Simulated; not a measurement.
**The complex V_B-V_O in GaBO3 (R-3c) at charge 0**

How does the lattice of GaBO3 (R-3c) respond to V_B-V_O at charge 0, and which states lie at the filling edge? The model is a cell of 80 host atoms with 1 B and 1 O taken out.

Calculated with an electronic-structure code; plane-wave PAW DFT, PBEsol; relaxation and single points of a defect supercell.

## Step 1: Starting point

The cell holds 78 atoms: 16 Ga, 15 B and 47 O. Its edges and angles: a = 10.832 Å, b = 10.832 Å, c = 10.832 Å, α = 50.1°, β = 50.1°, γ = 50.1°. It derives from GaBO3 (space group R-3c). Nearest the centre at fractional (0.625, 0.550, 0.200): O25 at 1.83 Å, O75 at 1.83 Å, Ga41 at 2.39 Å, Ga70 at 2.39 Å, O28 at 2.72 Å, O66 at 2.72 Å, O48 at 2.77 Å, O68 at 2.77 Å.

Structure file:

```xyz
78
Lattice="4.5849 2.6471 9.4498 -4.5849 2.6471 9.4498 0.0000 -5.2942 9.4498" Properties=species:S:1:pos:R:3 pbc="T T T"
Ga    0.0000    0.0000    7.0874
Ga    0.0000    0.0000    0.0000
B     0.0000    0.0000    3.5437
B     0.0000    0.0000   10.6311
O     0.9120    1.3235    8.2686
O    -1.6022    0.1281    8.2686
O     0.6902   -1.4516    8.2686
O     1.6022   -0.1281    5.9062
O    -0.6902    1.4516    5.9062
O    -0.9120   -1.3235    5.9062
Ga    0.0000   -2.6471   11.8123
Ga    0.0000   -2.6471    4.7249
B     0.0000   -2.6471    8.2686
B     0.0000   -2.6471   15.3560
O     0.9120   -1.3235   12.9935
O    -1.6022   -2.5190   12.9935
O     0.6902   -4.0987   12.9935
O     1.6022   -2.7752   10.6311
O    -0.6902   -1.1955   10.6311
O    -0.9120   -3.9706   10.6311
Ga   -2.2925    1.3235   11.8123
Ga   -2.2925    1.3235    4.7249
B    -2.2925    1.3235    8.2686
B    -2.2925    1.3235   15.3560
O    -1.3804    2.6471   12.9935
O    -3.8947    1.4516   12.9935
O    -1.6022   -0.1281   12.9935
O    -0.6902    1.1955   10.6311
O    -2.9827    2.7752   10.6311
O    -3.2045    0.0000   10.6311
Ga   -2.2925   -1.3235   16.5372
Ga   -2.2925   -1.3235    9.4498
B    -2.2925   -1.3235   12.9935
B    -2.2925   -1.3235   20.0809
O    -1.3804    0.0000   17.7185
O    -3.8947   -1.1955   17.7185
O    -1.6022   -2.7752   17.7185
O    -0.6902   -1.4516   15.3560
O    -2.9827    0.1281   15.3560
O    -3.2045   -2.6471   15.3560
Ga    2.2925    1.3235   11.8123
Ga    2.2925    1.3235    4.7249
B     2.2925    1.3235    8.2686
B     2.2925    1.3235   15.3560
O     3.2045    2.6471   12.9935
O     2.9827   -0.1281   12.9935
O     3.8947    1.1955   10.6311
O     1.6022    2.7752   10.6311
O     1.3804    0.0000   10.6311
Ga    2.2925   -1.3235   16.5372
Ga    2.2925   -1.3235    9.4498
B     2.2925   -1.3235   12.9935
B     2.2925   -1.3235   20.0809
O     3.2045    0.0000   17.7185
O     0.6902   -1.1955   17.7185
O     2.9827   -2.7752   17.7185
O     3.8947   -1.4516   15.3560
O     1.6022    0.1281   15.3560
O     1.3804   -2.6471   15.3560
Ga    0.0000    2.6471   16.5372
Ga    0.0000    2.6471    9.4498
B     0.0000    2.6471   20.0809
O     0.9120    3.9706   17.7185
O    -1.6022    2.7752   17.7185
O     0.6902    1.1955   17.7185
O     1.6022    2.5190   15.3560
O    -0.6902    4.0987   15.3560
O    -0.9120    1.3235   15.3560
Ga    0.0000    0.0000   21.2622
Ga    0.0000    0.0000   14.1748
B     0.0000    0.0000   17.7185
B     0.0000    0.0000   24.8058
O     0.9120    1.3235   22.4434
O    -1.6022    0.1281   22.4434
O     0.6902   -1.4516   22.4434
O     1.6022   -0.1281   20.0809
O    -0.6902    1.4516   20.0809
O    -0.9120   -1.3235   20.0809
```

Screening for the image-charge correction: ε∞ = (3.90, 3.90, 3.48), ε0 = (10.39, 10.39, 11.08), computed on the host (DFPT, PBEsol).

The cell's shortest repeat is 9.2 Å.

Spin is on, and the cell's moment is fixed at 1 μB.

## Step 2: Relaxation, PBEsol

Random displacements of about 0.05 Å break the site symmetry at the start, so that the relaxation can reach a distorted minimum if there is one. Forces are taken at one point at (¼, ¼, ¼). The electron count is odd, so at least one spin is unpaired; this run locks the moment at 1 μB.

q0_M1.relax/input.yaml reads:

```yaml
crystal:
  lattice:
    - [2.29245231, 1.32354796, 4.72492267]
    - [-2.29245231, 1.32354796, 4.72492267]
    - [0.0, -2.64709591, 4.72492267]
  atoms:
    - { symbol: Ga, position: [0.5, 0.5, 0.5] }
    - { symbol: Ga, position: [0.0, 0.0, 0.0] }
    - { symbol: B, position: [0.25, 0.25, 0.25] }
    - { symbol: B, position: [0.75, 0.75, 0.75] }
    - { symbol: O, position: [0.94892307, 0.55107693, 0.25] }
    - { symbol: O, position: [0.25, 0.94892307, 0.55107693] }
    - { symbol: O, position: [0.55107693, 0.25, 0.94892307] }
    - { symbol: O, position: [0.75, 0.05107693, 0.44892307] }
    - { symbol: O, position: [0.44892307, 0.75, 0.05107693] }
    - { symbol: O, position: [0.05107693, 0.44892307, 0.75] }
  supercell: [2, 2, 2]
  defects: [{ vacancy: 62 }, { vacancy: 45 }]
basis:
  ecutwfc: 420
  xc_grid: 2
hamiltonian:
  xc: pbesol
kpoints:
  mp_grid: { grid: [1, 1, 1], shift: [0.25, 0.25, 0.25] }
magnetization:
  spin_polarized: true
  initial_magnetization: 1
  spin_locking: { lock_magnetization: hard }
scf:
  occupations: { method: fixed }
  max_iter: 60
output:
  forces: true
  charged_corrections:
    epsilon: [3.9, 3.9, 3.48]
    static_epsilon: [10.39, 10.39, 11.08]
    defect_position: [0.625, 0.549731, 0.200269]
relax:
  f_tol: 0.02
  max_steps: 80
  random_displacement: { amplitude: 0.05, seed: 6869 }
checkpoint:
  write: "../q0_M1.relax.run"
  compress: false
  write_wavefunctions: true
  write_every: 100000
```

Started as:

```sh
> dft run input.yaml --threads 4 --pin off --max-ram 14131MiB --backend cpu --events-out ev --progress --plain --runs-dir out
```

Numbers of over 12 decimals in the logs are rounded to 6 here.

Log:

```text
[... repeated set-up lines and file paths are left out, and long positions are rounded to six places ...]
Engine: dft, aarch64-unknown-linux-gnu
Pseudopotentials: kind: paw
Pseudopotential: Ga, paw, valence charge 13, recommended cutoff 420 eV (normal), Ga.paw
Pseudopotential: B, paw, valence charge 3, recommended cutoff 420 eV (normal), B.paw
Pseudopotential: O, paw, valence charge 6, recommended cutoff 420 eV (normal), O.paw
Functional definition: PBEsol
  exchange = pbesol_x
  correlation = pbesol_c
Crystal: 78 atoms, lattice volume = 688.139 Å³
Basis set: ecut = 420 eV, 13447 PW (Γ), exchange–correlation on 150×150×150 points (8 copies of the dense FFT grid, shifted against one another)
Bands: 346, of which v1, the nominal top of the filled ones, is band 268 counted from 1 (267 counted from 0)
Symmetry: 1 space group operations
k-points: 1
Non-local potential: Ga, projectors of the file, l = 0: 2, l = 1: 2, l = 2: 3, l = 3: 1
Non-local potential: B, projectors of the file, l = 0: 2, l = 1: 2, l = 2: 1
Non-local potential: O, projectors of the file, l = 0: 2, l = 1: 2, l = 2: 1
PAW form: soft (Blöchl's): semilocal exchange-correlation on the pseudo side does not see the compensation charge
PAW frozen core: Ga, regenerated for the run's functional, and the local potential with it (the file was generated under x = pbe(κ = 0.804, μ = 0.219515), c = pbe(β = 0.066725))
PAW frozen core: B, regenerated for the run's functional, and the local potential with it (the file was generated under x = pbe(κ = 0.804, μ = 0.219515), c = pbe(β = 0.066725))
PAW frozen core: O, regenerated for the run's functional, and the local potential with it (the file was generated under x = pbe(κ = 0.804, μ = 0.219515), c = pbe(β = 0.066725))
PAW one-centre angular grid: Ga, 590 points (default); XC on 64 Gauss nodes
PAW one-centre angular grid: B, 110 points (default); XC on 64 Gauss nodes
PAW one-centre angular grid: O, 110 points (default); XC on 64 Gauss nodes
Initial density: superposition of atomic densities (chi_scale 0.1, normalization cell, long waves kept (reshape's long-wave potential 0.15 eV rms))
Starting moments: Σ|m| = 1 μB on 78 of 78 sites
Initial wavefunctions: pseudopotential atomic-orbital guess
Functional: x = pbesol(κ = 0.804, μ = 0.123457), c = pbesol(β = 0.046)
SCF iter   1: F=—  HF=-88605.376373 eV  |F-HF|=—  |Δ(HF+E_count)|=         —  Δρ=6.52e-2 (↑6.27e-2 ↓6.52e-2)  dr2=6.03e1  dr2_m=5.94e-1  M=1.000 μB ∫|m|=1.046 μB  β_m=0.30  ethr=3.10e-3  ⟨swp⟩=5.0  Hψ=1936  notcnv=0  defer=152
preconditioner: auto → Resta (q_TF=auto, 2.616 Å⁻¹)  ε∞=3.9  [insulator: Δε(μ)=0.591 eV  Ē_g=19.240 eV  n_scr=210 (ndim 8)  ℏωp=32.7 eV  f_vac=0.003  ε∞_Penn≈3.9]
spin=Collinear: Resta preconditioning applied to the charge; magnetization (m = ρ↑ − ρ↓) channel mixes plain (no charge-response kernel on spin).
SCF iter   2: F=—  HF=-88591.901743 eV  |F-HF|=—  |Δ(HF+E_count)|=    1.35e1  Δρ=4.19e-2 (↑4.03e-2 ↓4.19e-2)  dr2=2.39e1  dr2_m=3.11e-1  M=1.000 μB ∫|m|=1.049 μB  β_m=0.53  ethr=3.10e-3  ⟨swp⟩=2.0  Hψ=1163  notcnv=0  defer=151
SCF iter   3: F=—  HF=-88583.331304 eV  |F-HF|=—  |Δ(HF+E_count)|=    8.57e0  Δρ=1.49e-2 (↑1.01e-2 ↓1.49e-2)  dr2=3.08e0  dr2_m=1.44e-1  M=1.000 μB ∫|m|=1.095 μB  β_m=0.57  ethr=3.10e-3  ⟨swp⟩=2.0  Hψ=996  notcnv=0  defer=150
SCF iter   4: F=—  HF=-88583.098608 eV  |F-HF|=—  |Δ(HF+E_count)|=   2.33e-1  Δρ=1.58e-2 (↑5.97e-3 ↓1.58e-2)  dr2=3.25e0  dr2_m=2.20e-1  M=1.000 μB ∫|m|=1.120 μB  β_m=0.46  ethr=5.75e-4  ⟨swp⟩=3.0  Hψ=1167  notcnv=0  defer=153
SCF iter   5: F=—  HF=-88582.753174 eV  |F-HF|=—  |Δ(HF+E_count)|=   3.45e-1  Δρ=2.50e-3 (↑2.20e-3 ↓2.50e-3)  dr2=1.08e-1  dr2_m=3.70e-3  M=1.000 μB ∫|m|=1.113 μB  β_m=0.68  ethr=5.75e-4  ⟨swp⟩=2.5  Hψ=994  notcnv=0  defer=153
SCF iter   6: F=—  HF=-88582.809174 eV  |F-HF|=—  |Δ(HF+E_count)|=   5.60e-2  Δρ=1.29e-3 (↑1.08e-3 ↓1.29e-3)  dr2=3.11e-2  dr2_m=1.45e-4  M=1.000 μB ∫|m|=1.126 μB  β_m=0.66  ethr=2.02e-5  ⟨swp⟩=3.0  Hψ=1168  notcnv=0  defer=153
SCF iter   7: F=—  HF=-88582.807251 eV  |F-HF|=—  |Δ(HF+E_count)|=   1.92e-3  Δρ=5.04e-4 (↑3.22e-4 ↓5.04e-4)  dr2=2.40e-3  dr2_m=1.93e-4  M=1.000 μB ∫|m|=1.128 μB  β_m=0.61  ethr=5.81e-6  ⟨swp⟩=2.5  Hψ=994  notcnv=0  defer=153
SCF iter   8: F=—  HF=-88582.808422 eV  |F-HF|=—  |Δ(HF+E_count)|=   1.17e-3  Δρ=2.38e-4 (↑1.05e-4 ↓2.38e-4)  dr2=4.01e-4  dr2_m=6.26e-5  M=1.000 μB ∫|m|=1.128 μB  β_m=0.81  ethr=4.49e-7  ⟨swp⟩=2.0  Hψ=992  notcnv=0  defer=153
SCF iter   9: F=—  HF=-88582.808785 eV  |F-HF|=—  |Δ(HF+E_count)|=   3.63e-4  Δρ=8.00e-5 (↑7.60e-5 ↓8.00e-5)  dr2=1.25e-4  dr2_m=1.31e-6  M=1.000 μB ∫|m|=1.128 μB  β_m=0.68  ethr=7.49e-8  ⟨swp⟩=2.0  Hψ=992  notcnv=0  defer=153
SCF iter  10: F=—  HF=-88582.808753 eV  |F-HF|=—  |Δ(HF+E_count)|=   3.12e-5  Δρ=1.80e-5 (↑1.80e-5 ↓1.74e-5)  dr2=8.89e-6  dr2_m=3.16e-7  M=1.000 μB ∫|m|=1.128 μB  β_m=0.84  ethr=1.87e-9  ⟨swp⟩=2.0  Hψ=2254  notcnv=0
SCF iter  11: F=-88582.808762 eV  HF=-88582.808762 eV  |F-HF|=6.27e-8  |Δ(HF+E_count)|=   8.89e-6  Δρ=7.13e-6 (↑6.60e-6 ↓7.13e-6)  dr2=1.29e-6  dr2_m=1.20e-8  M=1.000 μB ∫|m|=1.128 μB  ethr=1.66e-9  ⟨swp⟩=3.0  Hψ=1678  notcnv=0
SCF 1 converged in 11 iterations: F = -88582.808762 eV  dr2 = 1.29e-6
  greatest PAW one-centre occupation: 0.998 electrons in one spin orbital (limit 2), on the Ga atom at site 49 (counted from 0), in its partial waves of l = 2
relax step   1: F+E_penalty+E_count = -88582.80876218 eV  Δ(F+E_penalty+E_count) = +0.000e0 eV  max|allowed force component| = 2.522e0 eV/Å  Δτ_max = 0.0000 Å  (11 SCF iters, dr2 threshold 1.00e-5 eV, accepted)
[... the SCF cycles and remarks between the steps are left out from here to the last step ...]
relax step   2: F+E_penalty+E_count = -88585.24911844 eV  Δ(F+E_penalty+E_count) = -2.440e0 eV  max|allowed force component| = 1.367e0 eV/Å  Δτ_max = 0.1673 Å  (7 SCF iters, dr2 threshold 1.00e-4 eV, accepted)
relax step   3: F+E_penalty+E_count = -88586.12916325 eV  Δ(F+E_penalty+E_count) = -8.800e-1 eV  max|allowed force component| = 3.923e-1 eV/Å  Δτ_max = 0.1587 Å  (7 SCF iters, dr2 threshold 1.00e-4 eV, accepted)
relax step   4: F+E_penalty+E_count = -88586.18235127 eV  Δ(F+E_penalty+E_count) = -5.319e-2 eV  max|allowed force component| = 1.416e-1 eV/Å  Δτ_max = 0.0659 Å  (7 SCF iters, dr2 threshold 1.27e-5 eV, accepted)
relax step   5: F+E_penalty+E_count = -88586.19397921 eV  Δ(F+E_penalty+E_count) = -1.163e-2 eV  max|allowed force component| = 3.529e-2 eV/Å  Δτ_max = 0.0209 Å  (7 SCF iters, dr2 threshold 1.65e-6 eV, accepted)
SCF iter   1: F=—  HF=-88586.193827 eV  |F-HF|=—  |Δ(HF+E_count)|=         —  Δρ=4.99e-4 (↑3.90e-4 ↓4.99e-4)  dr2=1.56e-3  dr2_m=2.15e-4  M=1.000 μB ∫|m|=1.113 μB  β_m=0.30  ethr=3.17e-6  ⟨swp⟩=4.0  Hψ=1411  notcnv=0  defer=153
SCF iter   2: F=—  HF=-88586.193624 eV  |F-HF|=—  |Δ(HF+E_count)|=   2.04e-4  Δρ=3.39e-4 (↑2.71e-4 ↓3.39e-4)  dr2=6.83e-4  dr2_m=1.04e-4  M=1.000 μB ∫|m|=1.113 μB  β_m=0.54  ethr=2.92e-7  ⟨swp⟩=2.0  Hψ=721  notcnv=0  defer=152
SCF iter   3: F=—  HF=-88586.193621 eV  |F-HF|=—  |Δ(HF+E_count)|=   2.66e-6  Δρ=2.75e-4 (↑9.44e-5 ↓2.75e-4)  dr2=7.97e-4  dr2_m=8.09e-5  M=1.000 μB ∫|m|=1.113 μB  β_m=0.43  ethr=1.28e-7  ⟨swp⟩=2.0  Hψ=990  notcnv=0  defer=148
SCF iter   4: F=—  HF=-88586.193550 eV  |F-HF|=—  |Δ(HF+E_count)|=   7.04e-5  Δρ=2.69e-5 (↑2.23e-5 ↓2.69e-5)  dr2=7.83e-6  dr2_m=1.03e-6  M=1.000 μB ∫|m|=1.113 μB  β_m=0.62  ethr=1.28e-7  ⟨swp⟩=2.0  Hψ=990  notcnv=0  defer=148
SCF iter   5: F=—  HF=-88586.194627 eV  |F-HF|=—  |Δ(HF+E_count)|=   1.08e-3  Δρ=1.10e-5 (↑1.02e-5 ↓1.10e-5)  dr2=2.26e-6  dr2_m=8.31e-8  M=1.000 μB ∫|m|=1.113 μB  β_m=0.64  ethr=1.46e-9  ⟨swp⟩=2.0  Hψ=989  notcnv=0  defer=148
SCF iter   6: F=—  HF=-88586.194627 eV  |F-HF|=—  |Δ(HF+E_count)|=   1.14e-7  Δρ=2.70e-6 (↑2.61e-6 ↓2.70e-6)  dr2=1.20e-7  dr2_m=7.83e-10  M=1.000 μB ∫|m|=1.113 μB  β_m=0.69  ethr=4.22e-10  ⟨swp⟩=2.0  Hψ=989  notcnv=0  defer=148
SCF iter   7: F=-88586.194627 eV  HF=-88586.194627 eV  |F-HF|=3.17e-9  |Δ(HF+E_count)|=   9.30e-9  Δρ=1.02e-6 (↑1.00e-6 ↓1.02e-6)  dr2=2.50e-8  dr2_m=7.68e-11  M=1.000 μB ∫|m|=1.113 μB  ethr=1.87e-11  ⟨swp⟩=3.0  Hψ=1702  notcnv=0
SCF 6 converged in 7 iterations: F = -88586.194627 eV  dr2 = 2.50e-8
relax step   6: F+E_penalty+E_count = -88586.19462706 eV  Δ(F+E_penalty+E_count) = -6.478e-4 eV  max|allowed force component| = 1.093e-2 eV/Å  Δτ_max = 0.0071 Å  (7 SCF iters, accepted)
NSCF: frozen V_eff on 1 k-points
the band table was solved once a step of the walk had ended and its energy, with any forces and stress, was formed, with the checks that follow a solve (2907 applications of the Hamiltonian). They found nothing against the state; [...]
SCF converged after 7 iterations
Stability checked in part: among states of this total moment the steps that led to this state did not find it unstable. No probe was made; neither looks for a lower state of another moment (fixed_total_moment; see scf.lower_state_search)
Magnetization: 1.0000 μB (268.0000 up, 267.0000 down)
Absolute magnetization: 1.1138 μB (∫|ρ↑−ρ↓|, with the PAW one-centre terms)
Spin contamination: 0.0039 ħ² per cell (⟨S²⟩ above its minimum at these occupations)
Per-site moments (μB) at R_I (Å): [(0.000194303, 0.813526), (-6.652755501561444e-5, 0.807053), (-0.000437153, 0.567552), [... 75 left out ...]
Free energy (F): -88586.194627 eV
Harris-Foulkes:  -88586.194627 eV  (|F-HF|=3.17e-9)
Internal energy: -88586.194627 eV  (E = F + TS)
E sigma→0 (E₀):  -88586.194627 eV
Fermi energy:    7.982254 (↑ 7.714643, ↓ 7.982254) eV
--- Per-component energies (eV) ---
  E_band       = -710.224580
  E_kinetic    = 10872.048025
  E_local      = -45024.447846  (includes V_loc(G=0)·N_el)
  E_nonlocal   = 9428.794634
  E_hartree    = 19247.911087
  E_xc         = -4954.244318
  E_vxc        = -5844.310044  (∫ρ·V_xc dr)
  E_paw        = -39693.511328  (= ΣΔE_a)
  E_vpaw       = -8638.247260  (= ΣTr[D̂ρ^β])
  E_aug_tail   = 0.115870  (compensation charges beyond the density's cutoff)
  E_ewald      = -38478.547591
  E_core_change = 15.686841  (= ΣΔE_core)
  E_smearing   = -0.000000  (= −TS)
  E_closure    = -0.000000  (closes the sum)
  Σ components = -88586.194627   (vs F -88586.194627, Δ=0.00e0)
--- Forces (eV/Å), atoms counted from 1 ---
  atom   1  Ga    -0.00002298    -0.00094042    -0.00099295
  atom   2  Ga    -0.00342335    -0.00166481     0.00003756
  [... 22 atoms left out ...]
  atom  25  O     -0.01092766     0.00029433     0.00771699
  [... 1 atom left out ...]
  atom  27  O      0.00186827    -0.00229493     0.00193560
  atom  28  O      0.00091094     0.00081269    -0.00125110
  [... 12 atoms left out ...]
  atom  41  Ga     0.00085113     0.00160097     0.00173161
  [... 3 atoms left out ...]
  atom  45  O      0.00116078    -0.00220461    -0.00218277
  [... 2 atoms left out ...]
  atom  48  O     -0.00033266    -0.00023441     0.00113563
  [... 17 atoms left out ...]
  atom  66  O      0.00124599     0.00054296     0.00034330
  [... 1 atom left out ...]
  atom  68  O      0.00033753    -0.00057369     0.00133309
  [... 1 atom left out ...]
  atom  70  Ga    -0.00113021    -0.00271236    -0.00073655
  [... 4 atoms left out ...]
  atom  75  O      0.00586345     0.00761098    -0.00865155
  [... 3 atoms left out ...]
  max |Σ_I F_I| component: 9.49e-5 eV/Å
--- Band table (eV) ---
  k-point 0 ↑: bands = ["-12.5985", "-12.2600", "-11.8024", "-11.7455", [... 338 left out ...] "20.0149", "20.0923", "20.1875", "20.2984"]
  k-point 0 ↓: bands = ["-12.5950", "-12.2554", "-11.7996", "-11.7449", [... 338 left out ...] "20.0218", "20.1138", "20.2083", "20.3070"]
--- Relaxed structure (6 steps of the walk, 6 accepted, 0 SCFs on fresh bases) ---
  F+E_penalty+E_count = -88586.19462706 eV   max|allowed force component| = 1.093e-2 eV/Å
  atoms:
    - { symbol: Ga, position: [0.247589, 0.248872, 0.252838] }
    - { symbol: Ga, position: [0.002557, -0.004528, -0.002106] }
    [... 22 atoms left out ...]
    - { symbol: O, position: [0.473019, 0.782708, 0.124578] }
    [... 1 atom left out ...]
    - { symbol: O, position: [0.281228, 0.626008, 0.472210] }
    - { symbol: O, position: [0.385775, 0.522252, 0.224853] }
    [... 12 atoms left out ...]
    - { symbol: Ga, position: [0.765255, 0.225497, 0.240725] }
    [... 3 atoms left out ...]
    - { symbol: O, position: [0.967532, 0.278096, 0.124360] }
    [... 2 atoms left out ...]
    - { symbol: O, position: [0.726267, 0.370607, 0.026774] }
    [... 17 atoms left out ...]
    - { symbol: O, position: [0.862966, 0.525500, 0.228056] }
    [... 1 atom left out ...]
    - { symbol: O, position: [0.522489, 0.723586, 0.379703] }
    [... 1 atom left out ...]
    - { symbol: Ga, position: [0.483519, 0.509642, 0.524736] }
    [... 4 atoms left out ...]
    - { symbol: O, position: [0.775770, 0.625859, 0.967518] }
    [... 3 atoms left out ...]
```

Run time: 2.8 min. Hardware: 4 threads of Arm Neoverse V1, shared host; peak memory 2.9 GiB; 11 min of CPU time.

The steps of the relaxation:

```
step  energy less that of the first step (eV)  largest force component (eV/Å)
   1                                   0.0000                          2.5220
   2                                  -2.4404                          1.3668
   3                                  -3.3204                          0.3923
   4                                  -3.3736                          0.1416
   5                                  -3.3852                          0.0353
   6                                  -3.3859                          0.0109
```

The atoms that moved most (Å, from the sites as typed, ahead of the random displacement, the mean shift of all atoms taken out):

```
atom      dx      dy      dz  length
Ga41   0.185   0.028  -0.172   0.254
Ga70  -0.117  -0.146   0.172   0.254
Ga22  -0.131  -0.011  -0.048   0.140
Ga21   0.075   0.108   0.048   0.140
 O47   0.100  -0.014  -0.075   0.125
 O38  -0.038  -0.093   0.074   0.125
 O15  -0.052   0.099   0.024   0.114
 O46  -0.060   0.094  -0.024   0.114
```

The largest force component ends at 0.0109 eV/Å, within the tolerance of 0.02 eV/Å. The energy fell by 3.39 eV, counted from the randomly displaced start.

Neighbours of the ideal centre at the end:

```
atom  distance (Å)
 O75         1.865
 O25         1.870
 O66         2.613
Ga41         2.620
Ga70         2.622
 O28         2.622
 O68         2.793
 O48         2.793
```

(Continued in part 2 of 2.)

[Logs are printed without paths, hosts, clocks, repeated set-up lines and the standing remarks that a program may print on its own settings, such as how far it seeks lower states.]

[Hosts, paths, dates, database ids (printed as entryN), source tags and the programs' standing remarks are cut or masked in the printed files.]

[A defect's name tells the site on which it was built; relaxed atoms can leave that site.]

[For some hosts the program warned that the k-mesh of the response run may be too coarse for force constants and the static dielectric constant; such warnings are not shown here.]
